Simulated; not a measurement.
# Charge state −1 of N_i (6-fold void) in AlN (F-43m)

How does the lattice of AlN (F-43m) respond to N_i (6-fold void) at charge −1, and which states lie at the filling edge? The model is a cell of 54 host atoms with 1 N put in.

Program: an electronic-structure code. Level of theory: plane-wave PAW DFT, r2SCAN; relaxation and single points of a defect supercell at fixed charge in a uniform background. Results are calculated unless marked as measured.

### Step 1. Set-up

The cell holds 55 atoms: 27 Al and 28 N. Cell: a = 9.270 Å, b = 9.270 Å, c = 9.270 Å, α = 60.0°, β = 60.0°, γ = 60.0°. It derives from AlN (space group F-43m). Nearest the centre at fractional (0.875, 0.208, 0.208): N55 at 0.00 Å, N2 at 1.81 Å, N40 at 1.81 Å, N44 at 1.81 Å, Al7 at 1.81 Å, Al3 at 1.81 Å, Al45 at 1.81 Å, Al1 at 2.84 Å. The cell carries charge −1.

Coordinates:

```xyz
55
Lattice="0.0000 6.5546 6.5546 6.5546 0.0000 6.5546 6.5546 6.5546 0.0000" Properties=species:S:1:pos:R:3 pbc="T T T"
Al    0.0000    0.0000    0.0000
N     1.0924    1.0924    1.0924
Al    2.1849    2.1849    0.0000
N     3.2773    3.2773    1.0924
Al    4.3698    4.3698    0.0000
N     5.4622    5.4622    1.0924
Al    2.1849    0.0000    2.1849
N     3.2773    1.0924    3.2773
Al    4.3698    2.1849    2.1849
N     5.4622    3.2773    3.2773
Al    6.5546    4.3698    2.1849
N     7.6471    5.4622    3.2773
Al    4.3698    0.0000    4.3698
N     5.4622    1.0924    5.4622
Al    6.5546    2.1849    4.3698
N     7.6471    3.2773    5.4622
Al    8.7395    4.3698    4.3698
N     9.8320    5.4622    5.4622
Al    0.0000    2.1849    2.1849
N     1.0924    3.2773    3.2773
Al    2.1849    4.3698    2.1849
N     3.2773    5.4622    3.2773
Al    4.3698    6.5546    2.1849
N     5.4622    7.6471    3.2773
Al    2.1849    2.1849    4.3698
N     3.2773    3.2773    5.4622
Al    4.3698    4.3698    4.3698
N     5.4622    5.4622    5.4622
Al    6.5546    6.5546    4.3698
N     7.6471    7.6471    5.4622
Al    4.3698    2.1849    6.5546
N     5.4622    3.2773    7.6471
Al    6.5546    4.3698    6.5546
N     7.6471    5.4622    7.6471
Al    8.7395    6.5546    6.5546
N     9.8320    7.6471    7.6471
Al    0.0000    4.3698    4.3698
N     1.0924    5.4622    5.4622
Al    2.1849    6.5546    4.3698
N     3.2773    7.6471    5.4622
Al    4.3698    8.7395    4.3698
N     5.4622    9.8320    5.4622
Al    2.1849    4.3698    6.5546
N     3.2773    5.4622    7.6471
Al    4.3698    6.5546    6.5546
N     5.4622    7.6471    7.6471
Al    6.5546    8.7395    6.5546
N     7.6471    9.8320    7.6471
Al    4.3698    4.3698    8.7395
N     5.4622    5.4622    9.8320
Al    6.5546    6.5546    8.7395
N     7.6471    7.6471    9.8320
Al    8.7395    8.7395    8.7395
N     9.8320    9.8320    9.8320
N     2.7311    7.1009    7.1009
```

Screening for the image-charge correction: ε∞ = 4.64, ε0 = 8.52, computed on the host (DFPT, PBEsol, on the r2SCAN cell), and a cell off the functional's own equilibrium shifts the ionic part.

The cell's shortest repeat is 9.3 Å.

### Step 2. Geometry, r2SCAN

Random displacements of about 0.05 Å break the site symmetry at the start, so that the relaxation can reach a distorted minimum if there is one. Forces are taken at one point at (¼, ¼, ¼). The cell holds 1 electron more than the neutral one, with a uniform background that keeps it neutral on the whole.

Contents of qm1.relax/input.yaml:

```yaml
crystal:
  lattice:
    - [0.0, 6.55463774, 6.55463774]
    - [6.55463774, 0.0, 6.55463774]
    - [6.55463774, 6.55463774, 0.0]
  atoms:
    - { symbol: Al, position: [0.0, 0.0, 0.0] }
    - { symbol: "N", position: [0.08333333, 0.08333333, 0.08333333] }
    - { symbol: Al, position: [0.0, 0.0, 0.33333333] }
    - { symbol: "N", position: [0.08333333, 0.08333333, 0.41666667] }
    - { symbol: Al, position: [0.0, 0.0, 0.66666667] }
    - { symbol: "N", position: [0.08333333, 0.08333333, 0.75] }
    - { symbol: Al, position: [0.0, 0.33333333, 0.0] }
    - { symbol: "N", position: [0.08333333, 0.41666667, 0.08333333] }
    - { symbol: Al, position: [0.0, 0.33333333, 0.33333333] }
    - { symbol: "N", position: [0.08333333, 0.41666667, 0.41666667] }
    - { symbol: Al, position: [0.0, 0.33333333, 0.66666667] }
    - { symbol: "N", position: [0.08333333, 0.41666667, 0.75] }
    - { symbol: Al, position: [0.0, 0.66666667, 0.0] }
    - { symbol: "N", position: [0.08333333, 0.75, 0.08333333] }
    - { symbol: Al, position: [0.0, 0.66666667, 0.33333333] }
    - { symbol: "N", position: [0.08333333, 0.75, 0.41666667] }
    - { symbol: Al, position: [0.0, 0.66666667, 0.66666667] }
    - { symbol: "N", position: [0.08333333, 0.75, 0.75] }
    - { symbol: Al, position: [0.33333333, 0.0, 0.0] }
    - { symbol: "N", position: [0.41666667, 0.08333333, 0.08333333] }
    - { symbol: Al, position: [0.33333333, 0.0, 0.33333333] }
    - { symbol: "N", position: [0.41666667, 0.08333333, 0.41666667] }
    - { symbol: Al, position: [0.33333333, 0.0, 0.66666667] }
    - { symbol: "N", position: [0.41666667, 0.08333333, 0.75] }
    - { symbol: Al, position: [0.33333333, 0.33333333, 0.0] }
    - { symbol: "N", position: [0.41666667, 0.41666667, 0.08333333] }
    - { symbol: Al, position: [0.33333333, 0.33333333, 0.33333333] }
    - { symbol: "N", position: [0.41666667, 0.41666667, 0.41666667] }
    - { symbol: Al, position: [0.33333333, 0.33333333, 0.66666667] }
    - { symbol: "N", position: [0.41666667, 0.41666667, 0.75] }
    - { symbol: Al, position: [0.33333333, 0.66666667, 0.0] }
    - { symbol: "N", position: [0.41666667, 0.75, 0.08333333] }
    - { symbol: Al, position: [0.33333333, 0.66666667, 0.33333333] }
    - { symbol: "N", position: [0.41666667, 0.75, 0.41666667] }
    - { symbol: Al, position: [0.33333333, 0.66666667, 0.66666667] }
    - { symbol: "N", position: [0.41666667, 0.75, 0.75] }
    - { symbol: Al, position: [0.66666667, 0.0, 0.0] }
    - { symbol: "N", position: [0.75, 0.08333333, 0.08333333] }
    - { symbol: Al, position: [0.66666667, 0.0, 0.33333333] }
    - { symbol: "N", position: [0.75, 0.08333333, 0.41666667] }
    - { symbol: Al, position: [0.66666667, 0.0, 0.66666667] }
    - { symbol: "N", position: [0.75, 0.08333333, 0.75] }
    - { symbol: Al, position: [0.66666667, 0.33333333, 0.0] }
    - { symbol: "N", position: [0.75, 0.41666667, 0.08333333] }
    - { symbol: Al, position: [0.66666667, 0.33333333, 0.33333333] }
    - { symbol: "N", position: [0.75, 0.41666667, 0.41666667] }
    - { symbol: Al, position: [0.66666667, 0.33333333, 0.66666667] }
    - { symbol: "N", position: [0.75, 0.41666667, 0.75] }
    - { symbol: Al, position: [0.66666667, 0.66666667, 0.0] }
    - { symbol: "N", position: [0.75, 0.75, 0.08333333] }
    - { symbol: Al, position: [0.66666667, 0.66666667, 0.33333333] }
    - { symbol: "N", position: [0.75, 0.75, 0.41666667] }
    - { symbol: Al, position: [0.66666667, 0.66666667, 0.66666667] }
    - { symbol: "N", position: [0.75, 0.75, 0.75] }
    - { symbol: "N", position: [0.875, 0.208333, 0.208333] }
  host:
    repeats: [3, 3, 3]
    atoms:
      - { symbol: Al, position: [0.0, 0.0, 0.0] }
      - { symbol: "N", position: [0.25, 0.25, 0.25] }
total_charge: -1
basis:
  ecutwfc: 500
  xc_grid: 2
hamiltonian:
  xc: r2scan
kpoints:
  mp_grid: { grid: [1, 1, 1], shift: [0.25, 0.25, 0.25] }
scf:
  occupations: { method: fixed }
  max_iter: 100
output:
  forces: true
  charged_corrections:
    epsilon: 4.64
    static_epsilon: 8.52
    defect_position: [0.875, 0.208333, 0.208333]
relax:
  f_tol: 0.02
  max_steps: 80
  random_displacement: { amplitude: 0.05, seed: 8678 }
checkpoint:
  write: "../qm1.relax.run"
  compress: false
  write_wavefunctions: true
  write_every: 100000
```

Command:

```bash
dft run input.yaml --threads 4 --pin off --max-ram 7536MiB --backend cpu --events-out ev --progress --plain --runs-dir out
```

Numbers of over 12 decimals in the logs are rounded to 6 here.

Output:

```text
[... repeated set-up lines and file paths are left out, and long positions are rounded to six places ...]
Engine: dft, aarch64-unknown-linux-gnu
Pseudopotentials: kind: paw
Pseudopotential: Al, paw, valence charge 3, recommended cutoff 500 eV (meta_gga), Al.paw
Pseudopotential: N, paw, valence charge 5, recommended cutoff 500 eV (meta_gga), N.paw
Functional definition: r2SCAN
  parameter k0 = 0.174
  parameter k1 = 0.065
  parameter a1 = 4.9479
  exchange = r2scan_x(k0 = k0, k1 = k1, a1 = a1)
  correlation = r2scan_c
Crystal: 55 atoms, lattice volume = 563.217 Å³
Basis set: ecut = 500 eV, 14331 PW (Γ), exchange–correlation on 144×144×144 points (8 copies of the dense FFT grid, shifted against one another)
Bands: 166, of which v1, the nominal top of the filled ones, is band 111 counted from 1 (110 counted from 0)
Symmetry: 1 space group operations
k-points: 1
Non-local potential: Al, projectors of the file, l = 0: 2, l = 1: 2, l = 2: 1
Non-local potential: N, projectors of the file, l = 0: 2, l = 1: 2, l = 2: 1
PAW form: soft (Blöchl's): semilocal exchange-correlation on the pseudo side does not see the compensation charge
PAW frozen core: Al, regenerated for the run's functional (the file was generated under x = pbe(κ = 0.804, μ = 0.219515), c = pbe(β = 0.066725))
PAW frozen core: N, regenerated for the run's functional (the file was generated under x = pbe(κ = 0.804, μ = 0.219515), c = pbe(β = 0.066725))
PAW one-centre angular grid: Al, 302 points (default); XC on 160 Gauss nodes
PAW one-centre angular grid: N, 302 points (default); XC on 160 Gauss nodes
Initial density: superposition of atomic densities (neutral atoms scaled as one to the charged cell's electrons: chi_scale 0, normalization atom), corrected by the library's trained network
Initial wavefunctions: pseudopotential atomic-orbital guess
Functional: x = r2scan, c = r2scan; τ floored in thin density (d = 2e-4 eV/Å³)
SCF iter   1: F=—  HF=-25425.773536 eV  |F-HF|=—  |Δ(HF+E_count)|=         —  Δρ=2.16e-2  dr2=3.55e0  dr2_τ=4.72e0  ethr=1.77e-3  ⟨swp⟩=5.0  Hψ=577  notcnv=0  defer=51
preconditioner: auto → Resta (q_TF=auto, 2.336 Å⁻¹)  ε∞=3.7  [insulator: Δε(μ)=0.360 eV  Ē_g=14.288 eV  n_scr=112 (ndim 8)  ℏωp=23.3 eV  f_vac=0.000  ε∞_Penn≈3.7]
SCF iter   2: F=—  HF=-25427.330020 eV  |F-HF|=—  |Δ(HF+E_count)|=    1.56e0  Δρ=1.06e-2  dr2=5.07e-1  dr2_τ=9.26e-2  ethr=1.60e-3  ⟨swp⟩=3.0  Hψ=291  notcnv=0  defer=50
SCF iter   3: F=—  HF=-25427.259498 eV  |F-HF|=—  |Δ(HF+E_count)|=   7.05e-2  Δρ=5.34e-3  dr2=1.50e-1  dr2_τ=8.89e-3  ethr=2.28e-4  ⟨swp⟩=2.0  Hψ=287  notcnv=0  defer=53
SCF iter   4: F=—  HF=-25427.239076 eV  |F-HF|=—  |Δ(HF+E_count)|=   2.04e-2  Δρ=2.21e-3  dr2=2.65e-2  dr2_τ=2.41e-3  ethr=6.75e-5  ⟨swp⟩=3.0  Hψ=231  notcnv=0  defer=53
SCF iter   5: F=—  HF=-25427.238120 eV  |F-HF|=—  |Δ(HF+E_count)|=   9.56e-4  Δρ=2.43e-3  dr2=2.12e-2  dr2_τ=1.45e-3  ethr=1.19e-5  ⟨swp⟩=2.0  Hψ=260  notcnv=0  defer=53
SCF iter   6: F=—  HF=-25427.237081 eV  |F-HF|=—  |Δ(HF+E_count)|=   1.04e-3  Δρ=4.62e-4  dr2=1.28e-3  dr2_τ=1.96e-4  ethr=9.54e-6  ⟨swp⟩=2.0  Hψ=118  notcnv=0  defer=53
SCF iter   7: F=—  HF=-25427.236870 eV  |F-HF|=—  |Δ(HF+E_count)|=   2.11e-4  Δρ=1.46e-4  dr2=1.16e-4  dr2_τ=9.50e-6  ethr=5.79e-7  ⟨swp⟩=2.0  Hψ=225  notcnv=0  defer=50
SCF iter   8: F=—  HF=-25427.236924 eV  |F-HF|=—  |Δ(HF+E_count)|=   5.43e-5  Δρ=9.73e-5  dr2=4.48e-5  dr2_τ=2.46e-6  ethr=5.23e-8  ⟨swp⟩=2.0  Hψ=227  notcnv=0  defer=50
SCF iter   9: F=-25427.236926 eV  HF=-25427.236926 eV  |F-HF|=3.30e-7  |Δ(HF+E_count)|=   1.75e-6  Δρ=1.95e-5  dr2=1.85e-6  dr2_τ=1.99e-7  ethr=4.50e-9  ⟨swp⟩=2.0  Hψ=481  notcnv=0
SCF 1 converged in 9 iterations: F = -25427.236926 eV  dr2 = 1.85e-6
  greatest PAW one-centre occupation: 0.874 electrons in one spin orbital (limit 2), on the N atom at site 54 (counted from 0), in its partial waves of l = 0
relax step   1: F+E_penalty+E_count = -25427.23692588 eV  Δ(F+E_penalty+E_count) = +0.000e0 eV  max|allowed force component| = 8.995e0 eV/Å  Δτ_max = 0.0000 Å  (9 SCF iters, dr2 threshold 1.00e-5 eV, accepted)
[... the SCF cycles and remarks between the steps are left out from here to the last step ...]
relax step   2: F+E_penalty+E_count = -25431.81876040 eV  Δ(F+E_penalty+E_count) = -4.582e0 eV  max|allowed force component| = 5.385e0 eV/Å  Δτ_max = 0.1905 Å  (6 SCF iters, dr2 threshold 1.00e-4 eV, accepted)
relax step   3: F+E_penalty+E_count = -25434.17904500 eV  Δ(F+E_penalty+E_count) = -2.360e0 eV  max|allowed force component| = 2.432e0 eV/Å  Δτ_max = 0.1949 Å  (6 SCF iters, dr2 threshold 1.00e-4 eV, accepted)
relax step   4: F+E_penalty+E_count = -25434.62745042 eV  Δ(F+E_penalty+E_count) = -4.484e-1 eV  max|allowed force component| = 1.057e0 eV/Å  Δτ_max = 0.1158 Å  (5 SCF iters, dr2 threshold 1.00e-4 eV, accepted)
relax step   5: F+E_penalty+E_count = -25434.87711616 eV  Δ(F+E_penalty+E_count) = -2.497e-1 eV  max|allowed force component| = 6.965e-1 eV/Å  Δτ_max = 0.0989 Å  (5 SCF iters, dr2 threshold 1.00e-4 eV, accepted)
relax step   6: F+E_penalty+E_count = -25435.18714432 eV  Δ(F+E_penalty+E_count) = -3.100e-1 eV  max|allowed force component| = 6.714e-1 eV/Å  Δτ_max = 0.2000 Å  (6 SCF iters, dr2 threshold 9.16e-5 eV, accepted)
relax step   7: F+E_penalty+E_count = -25435.30177293 eV  Δ(F+E_penalty+E_count) = -1.146e-1 eV  max|allowed force component| = 3.885e-1 eV/Å  Δτ_max = 0.2000 Å  (6 SCF iters, dr2 threshold 1.00e-4 eV, accepted)
relax step   8: F+E_penalty+E_count = -25435.27632163 eV  Δ(F+E_penalty+E_count) = +2.545e-2 eV  max|allowed force component| = 5.619e-1 eV/Å  Δτ_max = 0.2000 Å  (6 SCF iters, dr2 threshold 5.05e-5 eV, rejected (line search))
relax step   9: F+E_penalty+E_count = -25435.34360243 eV  Δ(F+E_penalty+E_count) = -4.183e-2 eV  max|allowed force component| = 3.277e-1 eV/Å  Δτ_max = 0.1000 Å  (9 SCF iters, accepted)
relax step  10: F+E_penalty+E_count = -25435.38504643 eV  Δ(F+E_penalty+E_count) = -4.144e-2 eV  max|allowed force component| = 3.700e-1 eV/Å  Δτ_max = 0.0977 Å  (6 SCF iters, dr2 threshold 3.59e-5 eV, accepted)
relax step  11: F+E_penalty+E_count = -25435.48851785 eV  Δ(F+E_penalty+E_count) = -1.035e-1 eV  max|allowed force component| = 5.044e-1 eV/Å  Δτ_max = 0.1469 Å  (6 SCF iters, dr2 threshold 9.74e-5 eV, accepted)
relax step  12: F+E_penalty+E_count = -25435.68520886 eV  Δ(F+E_penalty+E_count) = -1.967e-1 eV  max|allowed force component| = 7.474e-1 eV/Å  Δτ_max = 0.1954 Å  (6 SCF iters, dr2 threshold 1.00e-4 eV, accepted)
relax step  13: F+E_penalty+E_count = -25435.99454378 eV  Δ(F+E_penalty+E_count) = -3.093e-1 eV  max|allowed force component| = 6.302e-1 eV/Å  Δτ_max = 0.2000 Å  (6 SCF iters, dr2 threshold 1.00e-4 eV, accepted)
relax step  14: F+E_penalty+E_count = -25436.18007728 eV  Δ(F+E_penalty+E_count) = -1.855e-1 eV  max|allowed force component| = 9.327e-2 eV/Å  Δτ_max = 0.1141 Å  (6 SCF iters, dr2 threshold 1.00e-4 eV, accepted)
relax step  15: F+E_penalty+E_count = -25436.18232912 eV  Δ(F+E_penalty+E_count) = -2.252e-3 eV  max|allowed force component| = 3.387e-2 eV/Å  Δτ_max = 0.0096 Å  (6 SCF iters, dr2 threshold 5.44e-7 eV, accepted)
relax step  16: F+E_penalty+E_count = -25436.18135994 eV  Δ(F+E_penalty+E_count) = +9.692e-4 eV  max|allowed force component| = 4.586e-2 eV/Å  Δτ_max = 0.0050 Å  (6 SCF iters, rejected (line search))
SCF iter   1: F=—  HF=-25436.183199 eV  |F-HF|=—  |Δ(HF+E_count)|=         —  Δρ=3.43e-4  dr2=6.41e-4  dr2_τ=2.01e-3  ethr=2.73e-6  ⟨swp⟩=4.0  Hψ=330  notcnv=0  defer=53
SCF iter   2: F=—  HF=-25436.183028 eV  |F-HF|=—  |Δ(HF+E_count)|=   1.71e-4  Δρ=1.83e-4  dr2=1.89e-4  dr2_τ=3.94e-6  ethr=2.89e-7  ⟨swp⟩=2.0  Hψ=285  notcnv=0  defer=51
SCF iter   3: F=—  HF=-25436.182931 eV  |F-HF|=—  |Δ(HF+E_count)|=   9.78e-5  Δρ=5.68e-5  dr2=1.51e-5  dr2_τ=3.61e-6  ethr=8.52e-8  ⟨swp⟩=2.0  Hψ=220  notcnv=0  defer=51
SCF iter   4: F=—  HF=-25436.182723 eV  |F-HF|=—  |Δ(HF+E_count)|=   2.07e-4  Δρ=1.86e-5  dr2=9.83e-7  dr2_τ=8.58e-8  ethr=6.79e-9  ⟨swp⟩=2.0  Hψ=226  notcnv=0  defer=51
SCF iter   5: F=-25436.182724 eV  HF=-25436.182724 eV  |F-HF|=2.73e-8  |Δ(HF+E_count)|=   6.18e-7  Δρ=3.78e-6  dr2=8.61e-8  dr2_τ=8.20e-9  ethr=4.50e-11  ⟨swp⟩=3.0  Hψ=529  notcnv=0
SCF 17 converged in 5 iterations: F = -25436.182724 eV  dr2 = 8.61e-8
relax step  17: F+E_penalty+E_count = -25436.18272387 eV  Δ(F+E_penalty+E_count) = -3.948e-4 eV  max|allowed force component| = 1.210e-2 eV/Å  Δτ_max = 0.0024 Å  (5 SCF iters, accepted)
NSCF: frozen V_eff on 1 k-points
the band table was solved once a step of the walk had ended and its energy, with any forces and stress, was formed, with the checks that follow a solve (982 applications of the Hamiltonian). They found nothing against the state; [...]
iter 1 solved again at ethr=3.89e-11 eV; its pass at ethr=3.10e-3 eV (dr2=8.62e-8 eV) is discarded
SCF iter   1: F=—  HF=-25436.182724 eV  |F-HF|=—  |Δ(HF+E_count)|=         —  Δρ=3.78e-6  dr2=8.63e-8  dr2_τ=8.21e-9  ethr=3.89e-11  ⟨swp⟩=1.0  Hψ=461  notcnv=0
SCF iter   2: F=-25436.182724 eV  HF=-25436.182724 eV  |F-HF|=1.57e-9  |Δ(HF+E_count)|=   1.26e-8  Δρ=2.08e-6  dr2=2.51e-8  dr2_τ=7.77e-10  ethr=3.89e-11  ⟨swp⟩=3.0  Hψ=383  notcnv=0
SCF 18 converged in 2 iterations: F = -25436.182724 eV  dr2 = 2.51e-8
NSCF: frozen V_eff on 1 k-points
the band table was solved once a step of the walk had ended and its energy, with any forces and stress, was formed, with the checks that follow a solve (658 applications of the Hamiltonian). They found nothing against the state; [...]
SCF converged after 2 iterations
Free energy (F): -25436.182724 eV
Harris-Foulkes:  -25436.182724 eV  (|F-HF|=1.57e-9)
Internal energy: -25436.182724 eV  (E = F + TS)
E sigma→0 (E₀):  -25436.182724 eV
Fermi energy:    8.750417 eV
--- Per-component energies (eV) ---
  E_band       = 352.722569
  E_kinetic    = 4510.015113
  E_local      = -6330.299731  (includes V_loc(G=0)·N_el)
  E_nonlocal   = 1516.848351
  E_hartree    = 2230.196767
  E_xc         = -2743.948430
  E_vxc        = -3323.107744  (∫ρ·V_xc dr)
  E_paw        = -16399.977387  (= ΣΔE_a)
  E_vpaw       = -659.733108  (= ΣTr[D̂ρ^β])
  E_aug_tail   = 0.000478  (compensation charges beyond the density's cutoff)
  E_vtau       = 178.605736  (kinetic-family band-sum trace: ∫τ·v_τ [+ j·A + Jᵃ·Aᵃ] dr)
  E_ewald      = -8216.567159
  E_core_change = -2.450726  (= ΣΔE_core)
  E_smearing   = -0.000000  (= −TS)
  E_closure    = -0.000000  (closes the sum)
  E_deformation_potential = -17.392741  (in the stress; not in F)
  Σ components = -25436.182724   (vs F -25436.182724, Δ=0.00e0)
--- Forces (eV/Å), atoms counted from 1 ---
  atom   1  Al    -0.00386449    -0.00060890    -0.00039824
  atom   2  N     -0.00285355    -0.00381539     0.00043790
  atom   3  Al     0.00167527    -0.00057250    -0.00043839
  [... 3 atoms left out ...]
  atom   7  Al    -0.00321060     0.00269350    -0.00260127
  [... 30 atoms left out ...]
  atom  38  N     -0.00080749    -0.00178757     0.00226498
  atom  39  Al     0.00045111     0.00439233    -0.00220685
  atom  40  N      0.00110188     0.00411500    -0.00453996
  [... 3 atoms left out ...]
  atom  44  N     -0.00270280     0.00176646     0.00526684
  atom  45  Al     0.00708596     0.00033668     0.00036958
  [... 9 atoms left out ...]
  atom  55  N      0.01223702    -0.00066055     0.00706209
  max |Σ_I F_I| component: 2.20e-2 eV/Å
--- Charged-cell corrections in eV (Makov–Payne, q = -1.000 e, ε = 8.520) ---
  F (periodic)     = -25436.182724  (uncorrected; the corrections below are reported, never added to it)
  E_corr1          = +0.295549  (monopole, q²α_M/2εL)
  F Makov-Payne    = -25435.887175  (F + E_corr1; no measured alignment; for a localised charge, not one spread in a band: unchecked)
  no potential alignment in this run, which stands beside a crystal: run the host's input off dft write-host-input, and read the two finished runs by dft place-levels (neither reads a slab, a wire or a sheet, whose cell leaves a vacuum)
--- Band table (eV) ---
  k-point 0: bands = ["-10.4547", "-8.7563", "-8.0691", "-7.7217", [... 158 left out ...] "18.4981", "18.7324", "18.7713", "19.0237"]
--- Relaxed structure (17 steps of the walk, 15 accepted, 0 SCFs on fresh bases) ---
  F+E_penalty+E_count = -25436.18272387 eV   max|allowed force component| = 1.210e-2 eV/Å
  atoms:
    - { symbol: Al, position: [-0.004799, 0.002413, 0.009563] }
    - { symbol: N, position: [0.145135, -0.008580, 0.099733] }
    - { symbol: Al, position: [-0.004682, 0.002500, 0.328910] }
    [... 3 atoms left out ...]
    - { symbol: Al, position: [-0.018403, 0.369356, -0.007024] }
    [... 30 atoms left out ...]
    - { symbol: N, position: [0.739795, 0.083118, 0.089186] }
    - { symbol: Al, position: [0.659545, 0.001900, 0.337359] }
    - { symbol: N, position: [0.740198, 0.083445, 0.424435] }
    [... 3 atoms left out ...]
    - { symbol: N, position: [0.733853, 0.432270, 0.085549] }
    - { symbol: Al, position: [0.663842, 0.333764, 0.333096] }
    [... 9 atoms left out ...]
    - { symbol: N, position: [0.984305, 0.152248, 0.099610] }
```

Run time: 2.1 min. Hardware: 4 threads of Arm Neoverse V1, shared host; peak memory 1.2 GiB; 8.2 min of CPU time.

(Part 1 of 2 ends here.)

[Logs are printed without paths, hosts, clocks, repeated set-up lines and the standing remarks that a program may print on its own settings, such as how far it seeks lower states.]

[Hosts, paths, dates, database ids (printed as entryN), source tags and the programs' standing remarks are cut or masked in the printed files.]

[A defect's name tells the site on which it was built; relaxed atoms can leave that site.]

[For some hosts the program warned that the k-mesh of the response run may be too coarse for force constants and the static dielectric constant; such warnings are not shown here.]
